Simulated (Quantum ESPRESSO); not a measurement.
# CaS (Oldhamite): functionals and potentials for phonons, part 2 of 4

Aim: how far do the phonons of CaS (Oldhamite) hang on the functional and the potentials?

Quantum ESPRESSO 7.5; DFT LDA, scalar-relativistic, plane waves, PseudoDojo norm-conserving pseudopotentials.

So far. Step 2 (A first look): A gap of 2.1 eV opens on this mesh, so the crystal is taken as an insulator; the start stands at -3.9 GPa. Step 4 (Ground state): The cell stands at -0.0030 GPa, close enough for phonons.

The database entry behind the starting cell differs from later determinations by our own check (0.1 to 0.3 % short, probably kX units), so it need not match the best structure at ambient conditions.

## (5) Linear response at Γ

At q = 0 one unit cell holds all displacements; symmetry groups them into irreducible representations that are solved one by one. The response to a field gives ε∞ and the Born charges, which polar modes need.

The input, ph.in:

```
phonons
&INPUTPH
  prefix = 'x'
  outdir = './tmp'
  fildyn = 'g.dyn'
  tr2_ph = 1.0d-18
  epsil  = .true.
/
0.000000000000 0.000000000000 0.000000000000
```

Launch:

```sh
> OMP_NUM_THREADS=1 mpirun -n 4 ph.x -nk 4 -in ph.in > ph.out
```

Output:

```text
[banners, grids, parts of the stress and lines that vanish by symmetry left out]
[banner, memory and clock lines left out]
Program PHONON v.7.5

     ./tmp/x.save/

     IMPORTANT: XC functional enforced from input :
     Exchange-correlation= PW
                           (   1   4   0   0   0   0   0)
     Any further DFT definition will be discarded
     Please, verify this is what you really want

     G-vector sticks info

     Reading collected, re-writing distributed wavefunctions in ./tmp/

     Number and degeneracy of irreps per q-point
       N         xq(1)         xq(2)         xq(3)   N irreps
       1   0.000000000   0.000000000   0.000000000       2
        3   3

     Calculation of q =    0.0000000   0.0000000   0.0000000

     phonons

     bravais-lattice index     =            0
     lattice parameter (alat)  =       7.4324  a.u.
     unit-cell volume          =     290.3197 (a.u.)^3
     number of atoms/cell      =            2
     number of atomic types    =            2
     kinetic-energy cut-off    =      72.0000  Ry
     charge density cut-off    =     288.0000  Ry
     convergence threshold     =      1.0E-18
     beta                      =       0.7000
     number of iterations used =            4
     Exchange-correlation= PW
                           (   1   4   0   0   0   0   0)

     celldm(1)=    7.43242  celldm(2)=    0.00000  celldm(3)=    0.00000
     celldm(4)=    0.00000  celldm(5)=    0.00000  celldm(6)=    0.00000

     crystal axes: (cart. coord. in units of alat)
               a(1) = (  0.0000  0.7071  0.7071 )
               a(2) = (  0.7071  0.0000  0.7071 )
               a(3) = (  0.7071  0.7071  0.0000 )

     reciprocal axes: (cart. coord. in units 2 pi/alat)
               b(1) = ( -0.7071  0.7071  0.7071 )
               b(2) = (  0.7071 -0.7071  0.7071 )
               b(3) = (  0.7071  0.7071 -0.7071 )

     Atoms inside the unit cell:

     Cartesian axes

     site n.  atom      mass           positions (alat units)
        1  Ca     40.0780   tau(    1) = (    0.00000    0.00000    0.00000  )
        2  S      32.0600   tau(    2) = (    0.70711    0.70711    0.70711  )

     Computing dynamical matrix for
                    q = (   0.0000000   0.0000000   0.0000000 )

     49 Sym.Ops. (with q -> -q+G )

     G cutoff =  402.9895  (  23973 G-vectors)     FFT grid: ( 45, 45, 45)
     number of k points=    29
                       cart. coord. in units 2pi/alat
        k(    1) = (   0.0000000   0.0000000   0.0000000), wk =   0.0039062
        k(    2) = (   0.0883883   0.0883883  -0.0883883), wk =   0.0312500
        k(    3) = (   0.1767767   0.1767767  -0.1767767), wk =   0.0312500
        [... further k-points left out ...]

     PseudoPot. # 1 for Ca read from file:
     ./pseudo/Ca.upf
     Pseudo is Norm-conserving + core correction, Zval = 10.0
     Using radial grid of 1724 points,  6 beta functions with:
                l(1) =   0
                l(2) =   0
                l(3) =   1
                l(4) =   1
                l(5) =   2
                l(6) =   2

     PseudoPot. # 2 for S  read from file:
     ./pseudo/S.upf
     Pseudo is Norm-conserving + core correction, Zval =  6.0
     Using radial grid of 1132 points,  6 beta functions with:
                l(1) =   0
                l(2) =   0
                l(3) =   1
                l(4) =   1
                l(5) =   2
                l(6) =   2

     Mode symmetry, O_h (m-3m)  point group:

     Electric field:
     Dielectric constant
     Born effective charges as d Force / d E

     Atomic displacements:
     There are    2 irreducible representations

     Representation     1      3 modes -  To be done

     Representation     2      3 modes -  To be done

     Alpha used in Ewald sum =   2.8000

     Electric Fields Calculation

      iter #   1   av.it.:   8.0
      thresh= 1.000E-02 alpha_mix =  0.700 |ddv_scf|^2 =  1.722E-07

      iter #   2   av.it.:  14.2
      thresh= 4.149E-05 alpha_mix =  0.700 |ddv_scf|^2 =  2.270E-08

      iter #   3   av.it.:  13.6
      thresh= 1.507E-05 alpha_mix =  0.700 |ddv_scf|^2 =  1.781E-10

      iter #   4   av.it.:  14.4
      thresh= 1.335E-06 alpha_mix =  0.700 |ddv_scf|^2 =  1.530E-11

      iter #   5   av.it.:  14.3
      thresh= 3.911E-07 alpha_mix =  0.700 |ddv_scf|^2 =  2.227E-13

      iter #   6   av.it.:  13.8
      thresh= 4.719E-08 alpha_mix =  0.700 |ddv_scf|^2 =  7.469E-16

      iter #   7   av.it.:  14.0
      thresh= 2.733E-09 alpha_mix =  0.700 |ddv_scf|^2 =  3.293E-17

      iter #   8   av.it.:  14.1
      thresh= 5.739E-10 alpha_mix =  0.700 |ddv_scf|^2 =  4.186E-20

     End of electric fields calculation

          Dielectric constant in cartesian axis

          (       5.424893847       0.000000000       0.000000000 )
          (       0.000000000       5.424893847      -0.000000000 )
          (       0.000000000      -0.000000000       5.424893847 )

          Effective charges (d Force / dE) in cartesian axis without acoustic sum rule applied (asr)

           atom    1  Ca    Mean Z*:        2.35704
      Ex  (        2.35704        0.00000        0.00000 )
      Ey  (        0.00000        2.35704        0.00000 )
      Ez  (       -0.00000        0.00000        2.35704 )
           atom    2  S     Mean Z*:       -2.36082
      Ex  (       -2.36082       -0.00000       -0.00000 )
      Ey  (       -0.00000       -2.36082       -0.00000 )
      Ez  (       -0.00000       -0.00000       -2.36082 )

          Effective charges Sum: Mean:       -0.00378
             -0.00378       -0.00000       -0.00000
             -0.00000       -0.00378       -0.00000
             -0.00000       -0.00000       -0.00378

          Effective charges (d Force / dE) in cartesian axis with asr applied:
           atom    1  Ca    Mean Z*:        2.35893
      E*x (        2.35893        0.00000        0.00000 )
      E*y (        0.00000        2.35893        0.00000 )
      E*z (        0.00000        0.00000        2.35893 )
           atom    2  S     Mean Z*:       -2.35893
      E*x (       -2.35893       -0.00000       -0.00000 )
      E*y (       -0.00000       -2.35893       -0.00000 )
      E*z (       -0.00000       -0.00000       -2.35893 )

     Representation #   1 modes #   1   2   3

     Self-consistent Calculation

      iter #   1   av.it.:   7.0
      thresh= 1.000E-02 alpha_mix =  0.700 |ddv_scf|^2 =  1.345E-07

      iter #   2   av.it.:  14.3
      thresh= 3.667E-05 alpha_mix =  0.700 |ddv_scf|^2 =  2.146E-08

      iter #   3   av.it.:  14.3
      thresh= 1.465E-05 alpha_mix =  0.700 |ddv_scf|^2 =  2.128E-10

      iter #   4   av.it.:  14.5
      thresh= 1.459E-06 alpha_mix =  0.700 |ddv_scf|^2 =  1.114E-11

      iter #   5   av.it.:  14.5
      thresh= 3.337E-07 alpha_mix =  0.700 |ddv_scf|^2 =  1.384E-13

      iter #   6   av.it.:  14.3
      thresh= 3.720E-08 alpha_mix =  0.700 |ddv_scf|^2 =  5.566E-16

[...]
End of self-consistent calculation

     Convergence has been achieved

     Representation #   2 modes #   4   5   6

     Self-consistent Calculation

[...]
iter #   2   av.it.:  15.0
      thresh= 9.500E-05 alpha_mix =  0.700 |ddv_scf|^2 =  1.672E-07

      iter #   3   av.it.:  14.7
      thresh= 4.089E-05 alpha_mix =  0.700 |ddv_scf|^2 =  1.143E-09

      iter #   4   av.it.:  14.7
      thresh= 3.381E-06 alpha_mix =  0.700 |ddv_scf|^2 =  4.545E-11

      iter #   5   av.it.:  14.8
      thresh= 6.741E-07 alpha_mix =  0.700 |ddv_scf|^2 =  9.069E-13

      iter #   6   av.it.:  14.6
      thresh= 9.523E-08 alpha_mix =  0.700 |ddv_scf|^2 =  1.370E-15

      iter #   7   av.it.:  14.2
      thresh= 3.701E-09 alpha_mix =  0.700 |ddv_scf|^2 =  5.398E-17

      iter #   8   av.it.:  14.5
      thresh= 7.347E-10 alpha_mix =  0.700 |ddv_scf|^2 =  1.242E-20

     End of self-consistent calculation

     Convergence has been achieved

     Number of q in the star =    1
     List of q in the star:
          1   0.000000000   0.000000000   0.000000000

          Dielectric constant in cartesian axis

          (       5.424893847       0.000000000       0.000000000 )
          (       0.000000000       5.424893847      -0.000000000 )
          (       0.000000000      -0.000000000       5.424893847 )

          Effective charges (d Force / dE) in cartesian axis without acoustic sum rule applied (asr)

           atom    1  Ca    Mean Z*:        2.35704
      Ex  (        2.35704        0.00000        0.00000 )
      Ey  (        0.00000        2.35704        0.00000 )
      Ez  (       -0.00000        0.00000        2.35704 )
           atom    2  S     Mean Z*:       -2.36082
      Ex  (       -2.36082       -0.00000       -0.00000 )
      Ey  (       -0.00000       -2.36082       -0.00000 )
      Ez  (       -0.00000       -0.00000       -2.36082 )

          Effective charges Sum: Mean:       -0.00378
             -0.00378       -0.00000       -0.00000
             -0.00000       -0.00378       -0.00000
             -0.00000       -0.00000       -0.00378

          Effective charges (d Force / dE) in cartesian axis with asr applied:
           atom    1  Ca    Mean Z*:        2.35893
      E*x (        2.35893        0.00000        0.00000 )
      E*y (        0.00000        2.35893        0.00000 )
      E*z (        0.00000        0.00000        2.35893 )
           atom    2  S     Mean Z*:       -2.35893
      E*x (       -2.35893       -0.00000       -0.00000 )
      E*y (       -0.00000       -2.35893       -0.00000 )
      E*z (       -0.00000       -0.00000       -2.35893 )

     Diagonalizing the dynamical matrix

     q = (    0.000000000   0.000000000   0.000000000 )

 **************************************************************************
     freq (    1) =       0.029879 [THz] =       0.996667 [cm-1]
     freq (    2) =       0.029879 [THz] =       0.996667 [cm-1]
     freq (    3) =       0.029879 [THz] =       0.996667 [cm-1]
     freq (    4) =       7.272335 [THz] =     242.578987 [cm-1]
     freq (    5) =       7.272335 [THz] =     242.578987 [cm-1]
     freq (    6) =       7.272335 [THz] =     242.578987 [cm-1]
 **************************************************************************

     Mode symmetry, O_h (m-3m)  point group:

     freq (   1-   3) =          1.0  [cm-1]   --> T_1u G_15  G_4- I
     freq (   4-   6) =        242.6  [cm-1]   --> T_1u G_15  G_4- I
```

It took 2.5 min on 4 MPI ranks of Intel Xeon at 2.70GHz, shared host; 10 min of CPU time.

This step gave:

```
miss of the charge sum rule                                       : 0.003780 e
largest acoustic frequency at the zone centre before the sum rule : 1 cm⁻¹
highest optical zone-centre mode (no LO-TO term)                  : 242.6 cm⁻¹
lowest optical zone-centre mode                                   : 242.6 cm⁻¹
mean high-frequency dielectric constant                           : 5.425
largest Born charge in size (third of the trace)                  : 2.361 e
```

Born charge (rows field, columns displacement), before the sum rule (e), principal values of the symmetric part by kind of site:

```
atom  atoms with these values    low  middle   high   mean
 Ca1                        1   2.36    2.36   2.36   2.36
  S2                        1  -2.36   -2.36  -2.36  -2.36
```

In full for S2:

```
-2.36  0.00  0.00
 0.00 -2.36  0.00
 0.00  0.00 -2.36
```

High-frequency dielectric tensor:

```
5.42 0.00 0.00
0.00 5.42 0.00
0.00 0.00 5.42
```

The acoustic modes at Γ come out as far as 1.0 cm⁻¹ from zero, where they should vanish, a small numerical error; the Born charges miss their sum rule by 0.0038 e, which is good.

## (6) Modes with the sum rule

A rigid shift of the crystal must cost nothing, but grids and finite bases break this; the acoustic sum rule is imposed before the matrix is diagonalised again. With Born charges the intensities follow, and the static dielectric tensor.

The input, dynmat.in:

```
&INPUT
  fildyn = 'g.dyn'
  asr    = 'simple'
  fileig = 'dynmat.eig'
  lperm  = .true.
/
```

Launch:

```sh
> dynmat.x -in dynmat.in > dynmat.out
```

Output:

```text
[banner, memory and clock lines left out]
Program DYNMAT v.7.5

     Reading Dynamical Matrix from file g.dyn
     ...Force constants read
     ...epsilon and Z* read
     A direction for q was not specified:TO-LO splitting will be absent

     Polarizability (A^3 units)
     multiply by 0.404046 for Clausius-Mossotti correction
        15.148616    0.000000    0.000000
         0.000000   15.148616   -0.000000
         0.000000   -0.000000   15.148616

     IR activities are in (D/A)^2/amu units

# mode   [cm-1]    [THz]      IR
    1     -0.00   -0.0000    0.0000
    2      0.00    0.0000    0.0000
    3      0.00    0.0000    0.0000
    4    242.58    7.2723    7.2076
    5    242.58    7.2723    7.2076
    6    242.58    7.2723    7.2076

Electronic dielectric permittivity tensor (relative, adimensional)
         5.424894    0.000000    0.000000
         0.000000    5.424894   -0.000000
         0.000000   -0.000000    5.424894

 ... with zone-center polar mode contributions
        11.497364   -0.000000    0.000000
        -0.000000   11.497364   -0.000000
         0.000000   -0.000000   11.497364
```

The job ended after 0.73 s (1 thread).

This step gave:

```yaml
mean_static_dielectric_constant: 11.50
```

Unit eigenvectors of the mass-weighted matrix after the sum rule; no LO-TO term. The modes at Γ (shares of kinetic energy by element, %):

| mode | frequency (cm⁻¹) | symmetry | Ca % | S % |
| --- | --- | --- | --- | --- |
| 1 | 0.0 | acoustic | 56 | 44 |
| 2 | 0.0 | acoustic | 56 | 44 |
| 3 | 0.0 | acoustic | 56 | 44 |
| 4 | 242.6 | T1u | 44 | 56 |
| 5 | 242.6 | T1u | 44 | 56 |
| 6 | 242.6 | T1u | 44 | 56 |

Displacements in mode 5 (242.6 cm⁻¹), the largest set to 1:
```
Ca1  0.00  0.00 -0.80
S2   0.00  0.00  1.00
```

Degenerate modes summed, no LO-TO term. Infrared lines, with heights relative to the strongest:

```
position (cm⁻¹)  lines merged  label  IR intensity, relative
            243             3    T1u                     100
```

Static dielectric tensor (ions relaxed, fixed cell):

```
11.50  0.00  0.00
 0.00 11.50  0.00
 0.00  0.00 11.50
```

The rule moves no optical mode by more than 0.1 cm⁻¹.

## (7) Modes along a direction of q (1 0 0)

A longitudinal polar mode sets up a macroscopic field that stiffens it; the term hangs on the direction from which q goes to zero.

The input, dynmat.in:

```
&INPUT
  fildyn = 'g.dyn'
  asr    = 'simple'
  fileig = 'dynmat.eig'
  q(1)   = 1.0
  q(2)   = 0.0
  q(3)   = 0.0
/
```

Launch:

```sh
> dynmat.x -in dynmat.in > dynmat.out
```

Output:

```text
[banner, memory and clock lines left out]
Program DYNMAT v.7.5

     Reading Dynamical Matrix from file g.dyn
     ...Force constants read
     ...epsilon and Z* read

     Polarizability (A^3 units)
     multiply by 0.404046 for Clausius-Mossotti correction
        15.148616    0.000000    0.000000
         0.000000   15.148616   -0.000000
         0.000000   -0.000000   15.148616

     IR activities are in (D/A)^2/amu units

# mode   [cm-1]    [THz]      IR
    1     -0.00   -0.0000    0.0000
    2     -0.00   -0.0000    0.0000
    3      0.00    0.0000    0.0000
    4    242.58    7.2723    7.2076
    5    242.58    7.2723    7.2076
    6    353.15   10.5870    7.2076
```

Wall time 0.71 s (1 thread).

Read from the output:

| Property | Result |
| --- | --- |
| highest mode moved by the LO-TO term | 353.1 cm⁻¹ |

Zone-centre frequencies as printed; negative means imaginary. Modes:

```csv
mode,frequency (cm⁻¹)
1,0
2,0
3,0
4,242.6
5,242.6
6,353.1
```

The field moves one mode, from 243 to 353 cm⁻¹; the others stay.

## (8) Relaxing the cell and atoms, PBE, PseudoDojo NC

Each level has its own equilibrium cell, and frequencies belong to that cell.

The potential files change with the level, under the same file names as before.

This step: DFT PBE, scalar-relativistic, plane waves, PseudoDojo norm-conserving pseudopotentials (Quantum ESPRESSO 7.5).

The input, relax.in:

```
&CONTROL
  calculation   = 'vc-relax'
  prefix        = 'x'
  outdir        = './tmp'
  pseudo_dir    = './pseudo'
  tprnfor       = .true.
  tstress       = .true.
  forc_conv_thr = 2.0d-05
  etot_conv_thr = 1.0d-07
  nstep         = 40
/
&SYSTEM
  ibrav       = 0
  nat         = 2
  ntyp        = 2
  ecutwfc     = 82
  occupations = 'fixed'
  nbnd        = 10
/
&ELECTRONS
  conv_thr         = 1.0d-11
  mixing_beta      = 0.7
  electron_maxstep = 100
/
&IONS
/
&CELL
  press_conv_thr = 0.2
/
ATOMIC_SPECIES
 Ca     40.0780  Ca.upf
 S      32.0600  S.upf
CELL_PARAMETERS angstrom
     0.000000000    2.781100291    2.781100291
     2.781100291    0.000000000    2.781100291
     2.781100291    2.781100291    0.000000000
ATOMIC_POSITIONS crystal
 Ca     0.000000000   0.000000000   0.000000000
 S      0.500000000   0.500000000   0.500000000
K_POINTS automatic
 8 8 8 0 0 0
```

Launch:

```sh
> OMP_NUM_THREADS=1 mpirun -n 4 pw.x -nk 4 -in relax.in > relax.out
```

Output:

```text
[banners, grids, parts of the stress and lines that vanish by symmetry left out]
[banner, memory and clock lines left out]
Program PWSCF v.7.5

[...]
kinetic-energy cutoff     =      82.0000  Ry
     charge density cutoff     =     328.0000  Ry
     scf convergence threshold =      1.0E-11
[...]
energy convergence thresh.=      1.0E-07
     force convergence thresh. =      2.0E-05
     press convergence thresh. =      2.0E-01
     Exchange-correlation= PBE
                           (   1   4   3   4   0   0   0)
[...]
48 Sym. Ops., with inversion, found
[...]
number of k points=    29
[...]
c_bands:  1 eigenvalues not converged
[...]
End of self-consistent calculation
[...]
highest occupied, lowest unoccupied level (ev):     6.8051    8.9945
!    total energy              =     -99.74671050 Ry
[...]
48 Sym. Ops., with inversion, found
[...]
number of k points=    29
[...]
c_bands:  2 eigenvalues not converged
     c_bands:  2 eigenvalues not converged
     c_bands:  2 eigenvalues not converged
     c_bands:  1 eigenvalues not converged
     c_bands:  1 eigenvalues not converged
     c_bands:  2 eigenvalues not converged
     c_bands:  2 eigenvalues not converged
[...]
End of self-consistent calculation
[...]
highest occupied, lowest unoccupied level (ev):     5.9581    8.3401
!    total energy              =     -99.75069393 Ry
[...]
convergence has been achieved in  20 iterations
[...]
atom    1 type  1   force =     0.00000000   -0.00000000   -0.00000000
     atom    2 type  2   force =     0.00000000   -0.00000000    0.00000000
     Total force =     0.000000     Total SCF correction =     0.000000
[...]
total   stress  (Ry/bohr**3)                   (kbar)     P=        0.02
[...]
XML data file, charge density, pseudopotentials, collected wavefunctions
```

The job ended after 63 s (4 MPI ranks).

The steps of the relaxation:

| step | energy less that of the first step (eV) | largest force (eV/Å) | pressure (GPa) | volume (Å³) |
| --- | --- | --- | --- | --- |
| 1 | 0.0000 | 0.0000 | 5.27 | 43.02 |
| 2 | -0.0310 | 0.0000 | 3.29 | 44.19 |
| 3 | -0.0498 | 0.0000 | 1.36 | 45.49 |
| 4 | -0.0541 | 0.0000 | 0.10 | 46.46 |
| 5 | -0.0542 | 0.0000 | 0.00 | 46.54 |
| 6 | -0.0542 | 0.0000 | 0.00 | 46.54 |
| 7 | -0.0542 | 0.0000 | 0.00 | 46.54 |

```csv
"conventional cell, symmetrised",before,after,change
a (Å),5.562,5.710,+2.7 %
b (Å),5.562,5.710,+2.7 %
c (Å),5.562,5.710,+2.7 %
volume (Å³/atom),21.51,23.27,+8.2 %
```

Final coordinates:

```
CELL_PARAMETERS angstrom
0.00000 2.85495 2.85495
2.85495 0.00000 2.85495
2.85495 2.85495 0.00000
ATOMIC_POSITIONS crystal
Ca 0.00000 0.00000 0.00000
S 0.50000 0.50000 0.50000
```

Read from the output:

| Property | Result |
| --- | --- |
| volume per atom | 23.27 Å³ |
| pressure | 0.002 GPa |
| gap on the k-mesh | 2.382 eV |

The volume changes by +8.2 % from the cell with which this run began.

[end of part 2 of 4]

[Host names and launcher messages were left out of these logs when they were recorded.]

[Logs are printed without paths, hosts, clocks, repeated set-up lines and the standing remarks that a program may print on its own settings, such as how far it seeks lower states.]

[Hosts, paths, dates, database ids (printed as entryN), source tags and the programs' standing remarks are cut or masked in the printed files.]
